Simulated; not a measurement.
# Angle-resolved view of monolayer T-MgBr2, part 3 of 3

Aim: the bands that angle-resolved photoemission would see on monolayer T-MgBr2, and the vacuum level.

DFT, PBEsol, plane-wave PAW, default files, scalar-relativistic (the session's first sound run).

So far, gap on the k-mesh (eV): step 2 (relaxing the atoms) 4.85.

### Step 3. Bands by layer (continued)

Regions along c: top from 10.2 to 14.6 Å, middle from 8.5 to 9.7 Å.

States with weight above 0.08 nearest the zero at K of the zone, within the window kept, -3.4 to 7.4 eV (levels that the program groups as degenerate share a row):

| E (eV) | weight, total | weight, top | weight, middle |
| --- | --- | --- | --- |
| -2.97 | 1.00 | 0.29 | 0.15 |
| -2.44 | 2.00 | 0.60 | 0.35 |
| -1.80 | 1.00 | 0.38 | 0.04 |
| -0.67 | 2.00 | 0.64 | 0.26 |
| 6.44 | 1.00 | 0.23 | 0.39 |

States with weight above 0.08 nearest the zero at Γ of the zone, within the window kept, -3.4 to 7.4 eV (levels that the program groups as degenerate share a row):

| E (eV) | weight, total | weight, top | weight, middle |
| --- | --- | --- | --- |
| -2.94 | 1.00 | 0.25 | 0.32 |
| -0.53 | 1.00 | 0.30 | 0.13 |
| -0.34 | 2.00 | 0.70 | 0.16 |
| 0.00 | 2.00 | 0.74 | 0.10 |
| 4.85 | 1.00 | 0.29 | 0.17 |
| 5.96 | 1.00 | 0.31 | 0.12 |
| 7.15 | 1.00 | 0.21 | 0.02 |
| 7.17 | 1.00 | 0.34 | 0.04 |

States with weight above 0.08 nearest the zero at M of the zone, within the window kept, -3.4 to 7.4 eV (levels that the program groups as degenerate share a row):

| E (eV) | weight, total | weight, top | weight, middle |
| --- | --- | --- | --- |
| -3.44 | 1.00 | 0.29 | 0.17 |
| -2.87 | 1.00 | 0.32 | 0.14 |
| -1.24 | 1.00 | 0.31 | 0.17 |
| -1.13 | 1.00 | 0.33 | 0.11 |
| -0.62 | 1.00 | 0.30 | 0.16 |
| -0.44 | 1.00 | 0.38 | 0.04 |
| 5.44 | 1.00 | 0.23 | 0.29 |
| 6.73 | 1.00 | 0.28 | 0.19 |
| 7.24 | 1.00 | 0.28 | 0.27 |

The largest force component on a free atom is 0.042 eV/Å, a little over the usual target of 0.03 eV/Å.

### Step 4. With spin–orbit coupling

This step: DFT, PBEsol, plane-wave PAW, default files, with spin-orbit coupling.

Spin–orbit coupling splits and shifts levels of heavy atoms, so the bands are solved again with spinors.

input.yaml

```yaml
crystal:
  lattice:
    - [3.8099999998, 0.0, 0.0]
    - [-1.9049999999, 3.2995567882, 0.0]
    - [0.0, 0.0, 18.13]
  atoms:
    - { symbol: Br, position: [0.3333333333, 0.6666666667, 0.5826953812] }
    - { symbol: Mg, position: [0.0, 0.0, 0.5] }
    - { symbol: Br, position: [0.6666666667, 0.3333333333, 0.4173046188] }
kpoints:
  mp_grid: { grid: [12, 12, 1] }
  band_path:
    path:
      - [0.3333333333333, 0.3333333333333, 0.0]
      - [0.0, 0.0, 0.0]
      - [0.5, 0.0, 0.0]
      - [0.3333333333333, 0.3333333333333, 0.0]
    npoints: 20
scf:
  occupations: { method: fermi_dirac, width: 0.02 }
  n_extra_bands: 16
hamiltonian:
  xc: pbesol
  pseudopotentials: { kind: paw_fr }
output:
  forces: true
  write_potential: true
  volumetric_format: []
  fatbands: true
magnetization:
  noncollinear: true
  spin_orbit: true
```

On the command line:

```sh
$ dft run input.yaml --threads 4 --pin off --max-ram 10240MiB --backend cpu --events-out ev --progress --plain --runs-dir out
```

Numbers of over 12 decimals in the logs are rounded to 6 here.

Log:

```text
[...]
non-collinear run that drives no moment, with spin-orbit: no starting moment large enough to seed its density (crystal.atoms[].spin), no starting occupations that ask for one, no magnetisation constraint and no magnetic field, so the semilocal B_xc is pinned to zero
Crystal: 3 atoms, lattice volume = 227.918 Å³
Basis set: ecut = 420 eV, 4429 PW (Γ), exchange–correlation on 54×54×250 points (8 copies of the dense FFT grid, shifted against one another)
Bands: 40, of which v1, the nominal top of the filled ones, is band 24 counted from 1 (23 counted from 0)
Symmetry: 12 space group operations + 12 with time reversal
[...]
k-points: 19 of 144
Projection manifold: j_resolved (fully-relativistic pseudo-atomic orbitals)
[...]
SCF iter   7: F=-7390.248145 eV  HF=-7390.248145 eV  |F-HF|=7.87e-9  |Δ(HF+E_count)|=   6.61e-7  Δρ=4.15e-6  dr2=2.64e-8  dr2_m=0.00e0 (ungated)  ethr=4.17e-10  |M|=0.00e0 ∫|m|=0.00e0 μB  |m|>n=0.0e0 m-floor=0.0e0 τ_xc=0.0e0  ⟨swp⟩=13.4  Hψ=3135  notcnv=0
SCF 1 converged in 7 iterations: F = -7390.248145 eV  dr2 = 2.64e-8
[...]
SCF converged after 7 iterations
Magnetization: |M| = 0.0000 μB,  M = (+0.0000, +0.0000, +0.0000) μB
Absolute magnetization: 0.0000 μB (∫|m|)
  site 0: m = (+0.0000, +0.0000, +0.0000) μB, |m| = 0.0000 μB  (R = 1.10 Å)
  site 1: m = (+0.0000, +0.0000, +0.0000) μB, |m| = 0.0000 μB  (R = 1.10 Å)
  site 2: m = (+0.0000, +0.0000, +0.0000) μB, |m| = 0.0000 μB  (R = 1.10 Å)
Free energy (F): -7390.248145 eV
[...]
Internal energy: -7390.248145 eV  (E = F + TS)
E sigma→0 (E₀):  -7390.248145 eV
Fermi energy:    -1.392793 eV
[...]
--- Forces (eV/Å), atoms counted from 1 ---
  atom   1  Br     0.00000000     0.00000000     0.04499752
  atom   2  Mg     0.00000000     0.00000000     0.00000000
  atom   3  Br     0.00000000    -0.00000000    -0.04499752
  max |Σ_I F_I| component: 2.10e-30 eV/Å
--- Band table (eV; the first three rows and the last of 19) ---
  k-point 0: bands = [... 20 lower, -3.9703, -3.9703, -3.7270, -3.7270, 0.9407, 0.9407, 2.0478, 2.0478, ... 12 higher]
  k-point 1: bands = [... 20 lower, -4.0488, -4.0488, -3.8299, -3.8299, 1.2267, 1.2267, 2.3437, 2.3437, ... 12 higher]
  k-point 2: bands = [... 20 lower, -4.2562, -4.2562, -3.9273, -3.9273, 1.8357, 1.8357, 2.8691, 2.8691, ... 12 higher]
  k-point 18: bands = [... 20 lower, -4.6051, -4.6051, -4.5215, -4.5215, 2.5296, 2.5296, 4.1851, 4.1851, ... 12 higher]
```

Elapsed: 46 s, on 4 threads of Arm Neoverse V1, shared host; peak memory 1 GiB; 3 min of CPU time.

Numbers from this step:

* free energy: -7390.2481 eV
* Fermi energy: -1.393 eV
* gap on the k-mesh: 4.668 eV
* gap on the path: 4.668 eV
* least direct gap on the path: 4.668 eV
* valence top on path: 0 eV
* ionisation potential, upper face: 7.162 eV
* upper vacuum level less the lowest empty level (Kohn–Sham affinity): 2.494 eV
* ionisation potential, lower face: 7.162 eV

Electronic bands along the path, in eV, zero at the valence-band maximum; v1 is the highest filled band, c1 the lowest empty one:

| point | v4 | v3 | v2 | v1 |
| --- | --- | --- | --- | --- |
| K | -0.88 | -0.88 | -0.79 | -0.79 |
| halfway | -0.83 | -0.83 | -0.43 | -0.43 |
| Γ | -0.24 | -0.24 | 0.00 | 0.00 |
| halfway | -0.63 | -0.63 | -0.30 | -0.30 |
| M | -0.90 | -0.90 | -0.52 | -0.52 |
| halfway | -0.94 | -0.94 | -0.68 | -0.68 |
| K | -0.88 | -0.88 | -0.79 | -0.79 |

The two runs compared:

| quantity | this run | base run | difference |
| --- | --- | --- | --- |
| ionisation potential, upper face (eV) | 7.1623 | 7.3445 | -0.182 |
| upper vacuum level less the lowest empty level (Kohn–Sham affinity) (eV) | 2.4945 | 2.4968 | -0.00230 |
| gap on the k-mesh (eV) | 4.6678 | 4.8477 | -0.180 |

The two runs differ clearly in the gap on the k-mesh: 4.67 eV against 4.85 eV.

### Step 5. Outcome

```json
{"ionisation potential": "7.34 eV", "electron affinity (Kohn–Sham)": "2.50 eV"}
```

**Reading.** The valence top of monolayer T-MgBr2 lies 7.34 eV below the vacuum and the lowest empty level 2.50 eV without spin–orbit coupling (7.16 and 2.49 eV with it). The gap on the path is direct at Γ. At 21.2 eV the valence spectrum has its highest listed peaks within 10.8 eV at 0.5 eV (Br 4p) and 2.8 eV (Br 4p). At 1486.7 eV the valence spectrum has its highest listed peaks within 13 eV at 0.5 eV (Br 4p) and 2.8 eV (Br 4p). The shell named is the one with most of the intensity, cross sections included, not always the one with most states there. In the main run, from 1486.7 eV towards hard X-rays the Br 4s share grows by 27 points, as its cross section falls more slowly with photon energy than those of the shells it gains on. With spin-orbit coupling on, the ionisation potential moves from 7.34 to 7.16 eV. The in-plane lattice is the parent's, not this functional's own, and band edges are sensitive to such strain. The affinity uses the Kohn–Sham gap, which is too small, so the true affinity is lower and the true ionisation potential usually higher.

[Logs are printed without paths, hosts, clocks, repeated set-up lines and the standing remarks that a program may print on its own settings, such as how far it seeks lower states.]

[Hosts, paths, dates, database ids (printed as entryN), source tags and the programs' standing remarks are cut or masked in the printed files.]

[Maps of the electrostatic potential energy from the program leave out the sawtooth potential of an applied field or a dipole correction, so their vacuum need not be flat; work functions include it.]
